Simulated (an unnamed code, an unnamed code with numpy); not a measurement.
# Si: band edges, effective masses and transport, part 2 of 2

How do electrons and holes move in Si? Find the band edges, their curvature and the transport coefficients against doping.

unnamed code; DFT r2SCAN, scalar-relativistic, plane waves, PAW; PAW set soft_1.

So far, gap on the ground-state mesh (eV): step 2 (a first look on a coarse mesh) 0.905; step 3 (relaxing cell and atoms, k-mesh 8×8×8, smearing width 0.02 eV) 0.812. The relaxed cell has a = 5.444 Å (conventional setting).

### Step 6. Search between mesh points

An extremum need not lie on a mesh point. Small steps around each candidate give slope and curvature, and a Newton step moves towards the true extremum.

Contents of input.yaml:

```yaml
crystal:
  lattice:
    - [0.0, 2.7220403319, 2.7220403319]
    - [2.7220403319, 0.0, 2.7220403319]
    - [2.7220403319, 2.7220403319, 0.0]
  atoms:
    - { symbol: Si, position: [0.0, 0.0, 0.0] }
    - { symbol: Si, position: [0.25, 0.25, 0.25] }
kpoints:
  mp_grid: { grid: [8, 8, 8] }
hamiltonian:
  xc: r2scan
  pseudopotentials: { kind: paw, paw: { folder: soft_1 } }
scf:
  occupations: { method: gaussian, width: 0.01 }
  n_extra_bands: 8
output:
  eigenvalues: true
  eigenstates:
    kpoints:
      - [0.0, 0.444444444, 0.444444444]
      - [0.0, 0.468500706, 0.468500706]
      - [0.024056261, 0.444444444, 0.468500706]
      - [0.024056261, 0.468500706, 0.444444444]
      - [0.017010345, 0.46145479, 0.478465135]
      - [-0.017010345, 0.46145479, 0.444444444]
      - [0.017010345, 0.478465135, 0.46145479]
      - [-0.017010345, 0.444444444, 0.46145479]
      - [0.034020691, 0.46145479, 0.46145479]
      - [0.0, 0.427434099, 0.46145479]
      - [0.0, 0.420388183, 0.420388183]
      - [-0.024056261, 0.444444444, 0.420388183]
      - [-0.024056261, 0.420388183, 0.444444444]
      - [-0.017010345, 0.427434099, 0.410423754]
      - [0.017010345, 0.427434099, 0.444444444]
      - [-0.017010345, 0.410423754, 0.427434099]
      - [0.017010345, 0.444444444, 0.427434099]
      - [-0.034020691, 0.427434099, 0.427434099]
      - [0.0, 0.46145479, 0.427434099]
checkpoint:
  read: start.run
  write: ck
  compress: false
  write_wavefunctions: false
  write_every: 100000
```

Command:

```sh
$ dft run input.yaml --threads 4 --pin off --max-ram 9216MiB --backend cpu --events-out ev --progress --plain --runs-dir out
```

Numbers of over 12 decimals in the logs are rounded to 6 here.

Output:

```text
[...]
Crystal: 2 atoms, lattice volume = 40.338 Å³
Basis set: ecut = 500 eV, 965 PW (Γ), exchange–correlation on 120×120×120 points (64 copies of the dense FFT grid, shifted against one another)
Bands: 12, of which v1, the nominal top of the filled ones, is band 4 counted from 1 (3 counted from 0)
Symmetry: 48 space group operations
[...]
k-points: 29 of 512
[...]
SCF iter   2: F=-1278.129606 eV  HF=-1278.129606 eV  |F-HF|=2.27e-12  |Δ(HF+E_count)|=   5.41e-9  Δρ=8.47e-8  dr2=1.73e-12  dr2_τ=8.34e-14  ethr=1.00e-12  ⟨swp⟩=5.1  Hψ=1409  notcnv=0
SCF 1 converged in 2 iterations: F = -1278.129606 eV  dr2 = 1.73e-12
[...]
SCF converged after 2 iterations
Free energy (F): -1278.129606 eV
[...]
Internal energy: -1278.129606 eV  (E = F + TS)
E sigma→0 (E₀):  -1278.129606 eV
Fermi energy:    6.475123 eV
[...]
--- Band table (eV; the first three rows and the last of 29) ---
  k-point 0: bands = [-6.4183, 6.0692, 6.0692, 6.0692, 8.8070, 8.8070, 8.8070, 9.9559, ... 4 higher]
  k-point 1: bands = [-6.2047, 4.4307, 5.7644, 5.7644, 8.8372, 9.2547, 9.2547, 11.2714, ... 4 higher]
  k-point 2: bands = [-5.5819, 2.0035, 5.2655, 5.2655, 8.3992, 9.8064, 9.8064, 13.5538, ... 4 higher]
  k-point 28: bands = [-1.9073, -1.9073, 2.0645, 2.0645, 10.6588, 10.6588, 11.4552, 11.4552, ... 4 higher]
```

The job ended after 1.7 s (4 threads of Intel Xeon at 2.50GHz (Skylake/Cascade Lake), shared host; peak memory 0.37 GiB; 4.3 s of CPU time).

### Step 7. Locating the extrema

input.yaml, the sections that differ from step 6:

```yaml
output:
  eigenvalues: true
  eigenstates:
    kpoints:
      - [0.0, 0.421773638, 0.421773638]
      - [0.0, 0.429792392, 0.429792392]
      - [0.008018754, 0.421773638, 0.429792392]
      - [0.008018754, 0.429792392, 0.421773638]
      - [0.005670115, 0.427443754, 0.433113869]
      - [-0.005670115, 0.427443754, 0.421773638]
      - [0.005670115, 0.433113869, 0.427443754]
      - [-0.005670115, 0.421773638, 0.427443754]
      - [0.01134023, 0.427443754, 0.427443754]
      - [0.0, 0.416103523, 0.427443754]
      - [0.0, 0.413754885, 0.413754885]
      - [-0.008018754, 0.421773638, 0.413754885]
      - [-0.008018754, 0.413754885, 0.421773638]
      - [-0.005670115, 0.416103523, 0.410433408]
      - [0.005670115, 0.416103523, 0.421773638]
      - [-0.005670115, 0.410433408, 0.416103523]
      - [0.005670115, 0.421773638, 0.416103523]
      - [-0.01134023, 0.416103523, 0.416103523]
      - [0.0, 0.427443754, 0.416103523]
# crystal, kpoints, hamiltonian, scf, checkpoint: as in step 6
```

Output:

```text
[...]
Crystal: 2 atoms, lattice volume = 40.338 Å³
Basis set: ecut = 500 eV, 965 PW (Γ), exchange–correlation on 120×120×120 points (64 copies of the dense FFT grid, shifted against one another)
Bands: 12, of which v1, the nominal top of the filled ones, is band 4 counted from 1 (3 counted from 0)
Symmetry: 48 space group operations
[...]
k-points: 29 of 512
[...]
Fermi energy:    6.475123 eV
[...]
--- Band table (eV; the first three rows and the last of 29) ---
  k-point 0: bands = [-6.4183, 6.0692, 6.0692, 6.0692, 8.8070, 8.8070, 8.8070, 9.9559, ... 4 higher]
  k-point 1: bands = [-6.2047, 4.4307, 5.7644, 5.7644, 8.8372, 9.2547, 9.2547, 11.2714, ... 4 higher]
  k-point 2: bands = [-5.5819, 2.0035, 5.2655, 5.2655, 8.3992, 9.8064, 9.8064, 13.5538, ... 4 higher]
  k-point 28: bands = [-1.9073, -1.9073, 2.0645, 2.0645, 10.6588, 10.6588, 11.4552, 11.4552, ... 4 higher]
[key lines of the parts left out:]
SCF converged after 2 iterations
Free energy (F): -1278.129606 eV
```

It took 1.9 s on 4 threads; peak memory 0.37 GiB.

### Step 8. Curvature at the band edges

The curvature is taken from levels at small steps around each extremum, in 13 directions and at two step lengths.

input.yaml, the sections that differ from step 7:

```yaml
output:
  eigenvalues: true
  eigenstates:
    kpoints:
      - [0.0, 0.418736482, 0.418736482]
      - [0.0, 0.422202291, 0.422202291]
      - [0.003465809, 0.418736482, 0.422202291]
      - [0.003465809, 0.422202291, 0.418736482]
      - [0.002450697, 0.421187179, 0.423637876]
      - [-0.002450697, 0.421187179, 0.418736482]
      - [0.002450697, 0.423637876, 0.421187179]
      - [-0.002450697, 0.418736482, 0.421187179]
      [... 98 more points cut here ...]
# crystal, kpoints, hamiltonian, scf, checkpoint: as in step 7
```

Output:

```text
[...]
Crystal: 2 atoms, lattice volume = 40.338 Å³
Basis set: ecut = 500 eV, 965 PW (Γ), exchange–correlation on 120×120×120 points (64 copies of the dense FFT grid, shifted against one another)
Bands: 12, of which v1, the nominal top of the filled ones, is band 4 counted from 1 (3 counted from 0)
Symmetry: 48 space group operations
[...]
k-points: 29 of 512
[...]
SCF iter   2: F=-1278.129606 eV  HF=-1278.129606 eV  |F-HF|=2.27e-12  |Δ(HF+E_count)|=   5.41e-9  Δρ=8.47e-8  dr2=1.73e-12  dr2_τ=8.34e-14  ethr=1.00e-12  ⟨swp⟩=5.1  Hψ=1409  notcnv=0
SCF 1 converged in 2 iterations: F = -1278.129606 eV  dr2 = 1.73e-12
[...]
SCF converged after 2 iterations
Free energy (F): -1278.129606 eV
[...]
Internal energy: -1278.129606 eV  (E = F + TS)
E sigma→0 (E₀):  -1278.129606 eV
Fermi energy:    6.475123 eV
[...]
--- Band table (eV; the first three rows and the last of 29) ---
  k-point 0: bands = [-6.4183, 6.0692, 6.0692, 6.0692, 8.8070, 8.8070, 8.8070, 9.9559, ... 4 higher]
  k-point 1: bands = [-6.2047, 4.4307, 5.7644, 5.7644, 8.8372, 9.2547, 9.2547, 11.2714, ... 4 higher]
  k-point 2: bands = [-5.5819, 2.0035, 5.2655, 5.2655, 8.3992, 9.8064, 9.8064, 13.5538, ... 4 higher]
  k-point 28: bands = [-1.9073, -1.9073, 2.0645, 2.0645, 10.6588, 10.6588, 11.4552, 11.4552, ... 4 higher]
```

Elapsed: 2.8 s, on 4 threads; peak memory 0.37 GiB.

Numbers from this step:

* gap: 0.7713 eV
* least direct gap at the extrema: 2.738 eV

Principal masses from central differences at 0.008 and 0.03 1/Å; none where several bands meet, where no mass tensor could be fitted or where the gap at the point is too small for a parabola. Band extrema:

```csv
band,point,k1,k2,k3,valleys in the zone,degeneracy,E - E_VBM (eV),direct gap there (eV),m1 (m_e),m2 (m_e),m3 (m_e),DOS mass of one valley (m_e),conductivity mass (m_e),non-parabolicity (1/eV)
conduction,Γ-X 0.84,0,0.4187,0.4187,6,1,0.7713,3.663,0.191,0.191,0.934,0.324,0.26,-
valence,Γ,0,0,0,1,3,0,2.738,-,-,-,-,-,-
```

Cartesian directions of the cell. Directional masses, by row:

```csv
band,point,branch from the edge,offset from the edge (eV),m along 100 (m_e),m along 010 (m_e),m along 001 (m_e),m along 110 (m_e),m along 101 (m_e),m along 011 (m_e),m along 111 (m_e)
conduction,Γ-X 0.84,1,0,0.934,0.191,0.191,0.317,0.317,0.191,0.26
valence,Γ,1,0,0.252,0.252,0.252,2.45,2.45,2.45,0.63
valence,Γ,2,0,0.252,0.252,0.252,0.252,0.252,0.252,0.63
valence,Γ,3,0,0.172,0.172,0.172,0.107,0.107,0.107,0.0947
```

Band alignment, in eV, zero at the valence-band maximum:

```csv
,energy (eV)
conduction Γ-X 0.84,0.77
valence Γ,0.00
valence Γ,0.00
valence Γ,0.00
```

The refined gap is 0.771 eV, 41 meV under the value on the ground-state mesh, which misses an extremum. The valence top is threefold here, which spin–orbit coupling would split.

### Step 9. Transport from the interpolated bands

The bands are interpolated by star functions and summed on a fine mesh. With rigid bands and one relaxation time τ, the Seebeck coefficient is free of τ and the conductivities scale with it.

This step: DFT r2SCAN, scalar-relativistic, plane waves, PAW; PAW set soft_1 (unnamed code with numpy post-processing).

This step gave:

```
hole density-of-states mass at 300 K     : 0.903 m_e, all valleys
electron density-of-states mass at 300 K : 1.07 m_e, all valleys; rough where light
gap used                                 : 0.7713 eV
```

Rigid bands, constant relaxation time; rows that the mesh does not resolve are left out; x, y and z agree. Transport, by row, the first 40 of 48 rows:

```csv
T (K),"doping (cm^-3, + holes)",mu - E_VBM (eV),S x (uV/K),sigma/tau x (1/(Ω m s)),kappa_e/tau x (W/(m K s)),S² sigma/tau x (W/(m K² s)),"R_H, B along z (cm³/C)",Lorenz number (1e-8 V²/K²),conductivity mass (m_e),minority/majority carriers,mean S with tau ~ 1/DOS (uV/K)
300,-1.00e21,1.041,-46.1,8.15e19,5.77e14,1.73e11,-0.00397,2.36,0.346,7.00e-20,-30
300,-3.00e20,0.9071,-78.7,2.70e19,1.90e14,1.67e11,-0.016,2.34,0.313,4.10e-17,-34.7
300,-1.00e20,0.8325,-132.9,9.67e18,6.07e13,1.71e11,-0.0527,2.09,0.292,2.20e-15,-91.3
300,-3.00e19,0.782,-220.7,2.98e18,1.70e13,1.45e11,-0.179,1.91,0.284,5.20e-14,-178.8
300,-1.00e19,0.7478,-310.9,9.99e17,5.52e12,9.66e10,-0.539,1.84,0.282,5.90e-13,-267.7
300,-3.00e18,0.7146,-413.1,3.00e17,1.64e12,5.13e10,-1.8,1.82,0.281,7.10e-12,-369.2
300,-1.00e18,0.6857,-507.4,1.00e17,5.44e11,2.58e10,-5.4,1.81,0.281,6.50e-11,-463.2
300,-1.00e17,0.6259,-705.6,1.00e16,5.43e10,4.99e9,-54,1.81,0.281,6.60e-9,-661.3
300,1.00e17,0.1388,715.1,9.36e15,6.06e10,4.79e9,62.2,2.16,0.301,6.60e-9,622.9
300,1.00e18,0.0789,517.1,9.38e16,6.06e11,2.51e10,6.21,2.15,0.3,6.50e-11,425.1
300,3.00e18,0.0498,423.5,2.82e17,1.82e12,5.06e10,2.06,2.14,0.299,7.00e-12,331.7
300,1.00e19,0.0161,323.1,9.52e17,6.02e12,9.94e10,0.609,2.11,0.296,5.70e-13,232.9
300,3.00e19,-0.0187,236.8,2.92e18,1.77e13,1.64e11,0.197,2.02,0.29,4.90e-14,154.4
300,1.00e20,-0.0669,149.1,9.88e18,5.58e13,2.19e11,0.0551,1.88,0.285,2.30e-15,102.7
300,3.00e20,-0.1371,73.6,2.85e19,1.76e14,1.54e11,0.0169,2.06,0.297,5.10e-17,58.1
300,1.00e21,-0.3028,32.5,8.04e19,5.86e14,8.51e10,0.00464,2.43,0.351,2.50e-20,14.4
600,-1.00e21,1.032,-86.7,8.11e19,1.10e15,6.10e11,-0.00397,2.25,0.347,1.60e-10,-53.5
600,-3.00e20,0.8851,-146.8,2.62e19,3.43e14,5.63e11,-0.0153,2.19,0.323,9.30e-9,-88.5
600,-1.00e20,0.7966,-220.6,9.10e18,1.14e14,4.43e11,-0.049,2.08,0.31,1.60e-7,-159.9
600,-3.00e19,0.7218,-316.2,2.78e18,3.37e13,2.78e11,-0.167,2.02,0.304,2.20e-6,-255.8
600,-1.00e19,0.6613,-408.5,9.32e17,1.12e13,1.55e11,-0.505,2,0.303,2.10e-5,-348.2
600,-3.00e18,0.5977,-511,2.80e17,3.46e12,7.31e10,-1.68,2.06,0.302,2.40e-4,-450.7
600,-1.00e18,0.5406,-601.9,9.38e16,1.49e12,3.40e10,-5.02,2.65,0.301,0.0022,-541.6
600,-1.00e17,0.4301,-551.6,1.28e16,2.90e12,3.90e9,-26.3,37.7,-,0.16,-493.1
600,1.00e17,0.3343,556.4,1.29e16,2.86e12,4.00e9,29.6,36.9,-,0.16,524
600,1.00e18,0.2238,602.5,9.48e16,1.33e12,3.44e10,5.41,2.34,0.298,0.0022,540.3
600,3.00e18,0.1667,511.5,2.83e17,2.99e12,7.41e10,1.82,1.76,0.298,2.40e-4,449.3
600,1.00e19,0.1031,408.6,9.44e17,9.60e12,1.58e11,0.543,1.7,0.299,2.10e-5,348
600,3.00e19,0.0426,315.3,2.83e18,2.88e13,2.81e11,0.18,1.69,0.299,2.20e-6,259
600,1.00e20,-0.0319,215.4,9.37e18,9.72e13,4.35e11,0.0525,1.73,0.301,1.60e-7,170.9
600,3.00e20,-0.1225,130.4,2.71e19,3.09e14,4.61e11,0.0167,1.9,0.312,9.00e-9,99
600,1.00e21,-0.2946,65.4,7.98e19,1.09e15,3.42e11,0.00469,2.28,0.353,9.70e-11,35.1
900,-1.00e21,1.015,-121.8,8.06e19,1.57e15,1.20e12,-0.00391,2.16,0.35,3.20e-7,-79
900,-3.00e20,0.8503,-197.4,2.54e19,4.80e14,9.90e11,-0.0145,2.1,0.333,8.90e-6,-135.5
900,-1.00e20,0.7409,-280,8.69e18,1.62e14,6.82e11,-0.0457,2.07,0.324,1.10e-4,-213.6
900,-3.00e19,0.6385,-377.3,2.64e18,5.40e13,3.76e11,-0.154,2.27,0.32,0.0014,-309.7
900,-1.00e19,0.5515,-455.1,9.04e17,3.36e13,1.87e11,-0.445,4.13,0.316,0.012,-386.9
900,-3.00e18,0.4655,-431,3.33e17,5.30e13,6.18e10,-0.971,17.7,-,0.11,-362.1
900,-1.00e18,0.4138,-227.9,2.20e17,7.49e13,1.15e10,-0.666,37.7,-,0.43,-167
900,-1.00e17,0.3841,-26.2,2.03e17,8.07e13,1.39e8,0.0594,44.2,-,0.92,17.5
```

Mean of the diagonal. Seebeck coefficient against p-type doping:

```csv
p-type doping (cm^-3),300 K (μV/K),600 K (μV/K),900 K (μV/K)
1.0e17,715,556,23.5
1.0e18,517,602,223
3.0e18,424,512,420
1.0e19,323,409,439
3.0e19,237,315,360
1.0e20,149,215,261
3.0e20,73.6,130,173
1.0e21,32.5,65.4,96
```

Table of density of states by energy, zero at the valence-band maximum; read off at these points:

```csv
energy (eV),density of states (states/eV/cell)
-1.50,1.12
-1.46,1.15
-1.40,1.08
-1.30,1.13
-1.20,0.811
-1.10,0.732
-1.00,0.606
-0.90,0.526
-0.80,0.458
-0.70,0.359
-0.60,0.345
-0.50,0.321
-0.40,0.264
-0.30,0.216
-0.20,0.164
-0.10,0.145
0.00,0.008
0.10,0
0.20,0
0.30,0
0.40,0
0.50,0
0.60,0
0.70,0
0.80,0.056
0.90,0.125
1.00,0.27
1.10,0.312
1.20,0.350
1.30,0.458
1.40,0.458
1.50,0.503
1.60,0.584
1.70,0.609
1.80,0.678
1.90,0.802
2.00,0.917
2.10,0.963
2.20,1.02
2.22,1.14
```

The hot, lightly doped rows show conduction by both carriers. Its onset is set by the gap, which a semilocal level does not get right.

Settings: bands on 18×18×18 points, 1247 star functions (5 a point), sums on 108×108×108; no shift of the gap.

The thermal density-of-states mass of electrons, 1.1 mₑ, agrees with 1.1 mₑ from the curvature and the valley count.

### Step 10. Results

| Property | Result |
| --- | --- |
| gap | 0.771 eV, indirect |
| valence-band maximum | Γ |
| conduction-band minimum | Γ–X at 0.84 |
| electron masses (mₑ) | 0.191, 0.191, 0.934 |
| electron valleys | 6 |
| hole masses along [100], from the top branch down (mₑ) | 0.252, 0.252, 0.172 |
| hole masses along [111], from the top branch down (mₑ) | 0.63, 0.63, 0.0947 |
| Seebeck coefficient at 300 K, n-type 1e19 cm⁻³ (x, y, z) | -311, -311, -311 µV/K |
| Seebeck coefficient at 300 K, p-type 1e19 cm⁻³ (x, y, z) | 323, 323, 323 µV/K |

**Reading.** Si has an indirect gap of 0.77 eV at this level, from Γ to Γ–X at 0.84, with conductivity masses of 0.26 mₑ (from the curvature) for electrons and 0.3 mₑ (thermal average) for holes. The conduction valley is strongly anisotropic: its heaviest mass is 4.9 times its lightest. The valence top is 3-fold degenerate, so holes have several branches whose masses depend on direction. At 1e20 cm⁻³ and 300 K the power factor over τ is larger for holes, by a factor of 1.3; equal relaxation times are assumed, which favours heavy bands. At low doping and high temperature, carriers excited across this gap cut the Seebeck coefficient and raise the Lorenz number. Between 1e17 and 1e18 cm⁻³ the Seebeck coefficient of holes falls by 198 µV/K, the (k/e) ln 10 = 198 µV/K a decade of a non-degenerate gas. At 300 K and 1e18 cm⁻³ the holes give a Lorenz number of 2.15e-8 V²/K², against 1.86e-8 for one parabolic band: non-parabolic or further bands raise it, and so does an edge that the interpolation resolves poorly, so the value is rough. Semilocal functionals usually give gaps that are too small, and light masses that are too light along with them. Without spin–orbit coupling the valence top is threefold; the coupling would split off one band and change the heavy-hole masses. The PAW files were made for PBE, whichever functional acts on the valence electrons.

Computed beside measured:

```
                 quantity  measured           r2SCAN
band gap (least gap) (eV)      1.12  0.77 (-0.35 eV)
```

Measured values from pmc:6179974 (2018).

**Verdict.** The band gap is off by -0.35 eV: fair agreement. Local and semilocal functionals usually give gaps below the measured ones. An optical gap can lie under the band gap by the exciton's binding. Zero-point and thermal motion shift the measured gap.

[Launcher and loader lines and one remark on files are left out of these logs.]

[Logs are printed without paths, hosts, clocks, repeated set-up lines and the standing remarks that a program may print on its own settings, such as how far it seeks lower states.]

[Hosts, paths, dates, database ids (printed as entryN), source tags and the programs' standing remarks are cut or masked in the printed files.]
